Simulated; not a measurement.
# BaTiO3 (Pm-3m): band gap by G0W0 on HSE06

Aim: the quasiparticle gap of BaTiO3 (Pm-3m), starting from HSE06.

Main program and level: unnamed code; HSE06, then G0W0 on it, plane waves, PAW.

**The experiments to reproduce.**

- Gap 3.28 eV: optical gap from first-derivative diffuse reflectance spectrum; UV-vis diffuse reflectance; powder (commercial cubic reference powder, crystallite size 31.8 nm) (“Influence of Rapid Heat Treatment on the Photocatalytic Activity and Stability of Barium Titanates Against a Broad Range of Pollutants”, 2024, pmc:11596716).

- Gap 3.2 eV: optical gap from first-derivative diffuse reflectance spectrum; UV-vis diffuse reflectance; powder (“Influence of Rapid Heat Treatment on the Photocatalytic Activity and Stability of Barium Titanates Against a Broad Range of Pollutants”, 2024, pmc:11596716).

This is a report of a sequence of runs, with most program output left out.

In doubt: masses and optical values from hybrid runs of this build are listed as unsure (step 3), which bears on the screening that GW takes from such a start.

## 1. The starting structure

Symmetry: Pm-3m, No. 221, cubic system. The conventional cell has a = 4.006 Å, b = 4.006 Å, c = 4.006 Å, α = 90.00°, β = 90.00°, γ = 90.00°. Nearest to Ba lie 12 O at 2.83 Å. Nearest to Ti lie 6 O at 2.00 Å. Nearest to O lie 2 Ti at 2.00 Å and 4 Ba at 2.83 Å. Farther neighbours and most contacts between anions are not listed.

The cell and positions come from the Crystallography Open Database and are kept as given unless a step says otherwise. Spin-orbit coupling is left out unless a step names it. The default PAW set here is soft_1. Its files were made with PBE.

## 2. The starting point: HSE06

The screened hybrid is the usual rung above semilocal functionals: a quarter of exact exchange, cut off beyond a few ångström.

This step: DFT, HSE06, plane waves, PAW.

File input.yaml:

```yaml
crystal:
  lattice:
    - [4.006, 0.0, 0.0]
    - [0.0, 4.006, 0.0]
    - [0.0, 0.0, 4.006]
  atoms:
    - { symbol: Ba, position: [0.5, 0.5, 0.5] }
    - { symbol: Ti, position: [0.0, 0.0, 0.0] }
    - { symbol: O, position: [0.5, 0.0, 0.0] }
    - { symbol: O, position: [0.0, 0.5, 0.0] }
    - { symbol: O, position: [0.0, 0.0, 0.5] }
kpoints:
  mp_grid: { grid: [4, 4, 4] }
  band_path:
    path: [[0.0, 0.0, 0.0], [0.0, 0.5, 0.0], [0.5, 0.5, 0.0], [0.5, 0.5, 0.5]]
    npoints: 1
hamiltonian:
  xc: hse06
  pseudopotentials: { kind: paw, paw: { folder: "./paw" } }
scf:
  occupations: { method: fixed }
  n_extra_bands: 5
output:
  eigenvalues: true
```

Started as:

```sh
$ dft run input.yaml --threads 3 --pin off --max-ram 92160MiB --backend cuda --events-out ev --progress --plain --runs-dir out --devices 1 --max-vram 13GiB
```

Run time: 28 s. Hardware: 1 × NVIDIA H100 80GB HBM3 (shared by 6 runs) with 3 threads of AMD EPYC 7R13 (Zen 3), shared host; peak memory 1.1 GiB.

This step gave:

- gap: 3.186 eV
- valence top at: R
- conduction bottom at: Γ
- least direct gap: 3.272 eV
- exact-exchange fraction: 0.25

The gap is indirect, with the least direct gap 0.09 eV higher.

## 3. The quasiparticle correction

Now the one-shot GW correction: screening in the RPA, then the self-energy of the levels asked for.

This step: G0W0 on HSE06, plane waves, PAW.

input.yaml, the sections that differ from step 2:

```yaml
kpoints:
  mp_grid: { grid: [4, 4, 4] }
scf:
  occupations: { method: fixed }
gw:
  n_empty_bands: 236
  ecut_chi: 138
  qp_bands: [v2, c2]
  qp_kpoints: band_edges
  screening: { model: contour_deformation }
# crystal, hamiltonian: as in step 2
# output: removed
```

The job ended after 37 s (1 × NVIDIA H100 80GB HBM3 (shared by 6 runs) with 3 threads; peak memory 1.4 GiB; 22 s of CPU time).

Numbers from this step:

```yaml
bands_summed: 256
rpa_eps_infinity_on_this_mesh_eigenvalues: 4.877, 4.877, 4.877
plane_waves_in_the_screening_matrix: 251
q_points_in_the_mesh: 64
g0w0_gap_on_the_mesh: 3.407 eV
k_of_the_valence_top: -0.5, -0.5, -0.5
k_of_the_conduction_bottom: 0, 0, 0
starting_gap_on_the_mesh: 3.186 eV
z_at_the_valence_top: 0.7543
z_at_the_conduction_bottom: 0.7698
least_direct_g0w0_gap_on_the_computed_points: 3.530 eV
```

The gap on the mesh goes from 3.19 eV to 3.41 eV, a correction of +0.22 eV. Between the two edge states, bare exchange in place of the xc potential would open the gap by 10.70 eV, and correlation takes back 10.48 eV.

Limits: finite bands, cutoff and mesh; no spin-orbit coupling; coarse k mesh. v1 is the top filled band, c1 the lowest empty one. The levels before and after the correction (eV, zero at the valence-band top of each column):

```
       conduction bottom  valence top
HSE06               3.19         0.00
 G0W0               3.41         0.00
```

```
                        level  occupation  energy (eV)
HSE06                 Γ v2-v1           2       -0.086
HSE06                 Γ c1-c2           0        3.186
HSE06  (-0.5 -0.5 -0.5) v2-v1           2        0.000
HSE06  (-0.5 -0.5 -0.5) c1-c2           0        5.878
 G0W0                 Γ v2-v1           2       -0.123
 G0W0                 Γ c1-c2           0        3.407
 G0W0  (-0.5 -0.5 -0.5) v2-v1           2        0.000
 G0W0  (-0.5 -0.5 -0.5) c1-c2           0        6.078
```

How the two edges are built up, in eV (the quasiparticle level is the starting level plus Σx plus Σc less Vxc):

```
 run               edge  start      Σx     Σc     Vxc     Z     QP
G0W0        valence top   9.21  -25.93   4.38  -21.89  0.75   9.55
G0W0  conduction bottom  12.40  -12.00  -6.10  -18.65  0.77  12.96
```

For a hybrid start, Vxc holds its share of exact exchange.

## 4. What came out

| Property | Result |
| --- | --- |
| HSE06 gap | 3.19 eV, indirect |
| G0W0 gap on the mesh | 3.41 eV, from k = (-0.500, -0.500, -0.500) to k = Γ |
| GW settings | 4×4×4 mesh, 236 empty bands, screening to 138 eV |
| known limits | not at the basis limit; no spin-orbit coupling; coarse k mesh |

What this shows: G0W0 changes the gap by +0.22 eV, from 3.19 eV to 3.41 eV on the mesh: the valence edge shifts by +0.34 eV and the conduction edge by +0.56 eV on the run's own scale. Z is 0.75 and 0.77 at the edges, as usual for well-defined quasiparticles. Bands and cutoff are finite, so the gap is not at the basis limit. The miss can reach some tenths of an eV and take either sign; the mesh is an error of its own. Against experiment, by G0W0@HSE06: the gap of 3.41 eV lies +0.13 eV from the measured 3.28 eV (optical, 2024); the gap of 3.41 eV lies +0.21 eV from the measured 3.2 eV (optical, 2024). An exciton line or allowed optical edge lies below the quasiparticle gap by the binding energy; a forbidden edge can push the onset above it. The calculation has static nuclei and no excitons; a measured gap holds zero-point and thermal motion, which mostly lowers it. The 4×4×4 mesh is coarse for this cell (its supercell is 16 Å along the shortest edge). The RPA ε∞ on it, from the HSE06 start, is 4.88; such meshes misread the long-range screening, most where the gap is narrow. This is the ideal cubic cell; many perovskites, halides above all, are cubic only on average, and local tilts or off-centring can widen the gap. The many-body steps are scalar-relativistic: spin-orbit coupling is not in them.

[Paths, hosts, dates, memory and timing lines, banners, echoed tables and standing remarks are left out of the program output.]

[Logs are printed without paths, hosts, clocks, repeated set-up lines and the standing remarks that a program may print on its own settings, such as how far it seeks lower states.]

[Runs of the session that timed out or met a known fault of the program may be left out.]

[Cells called generated may have been cut or substituted from an entry of the Crystallography Open Database or the Materials Project.]

[Hosts, paths, dates, database ids (printed as entryN), source tags and the programs' standing remarks are cut or masked in the printed files.]
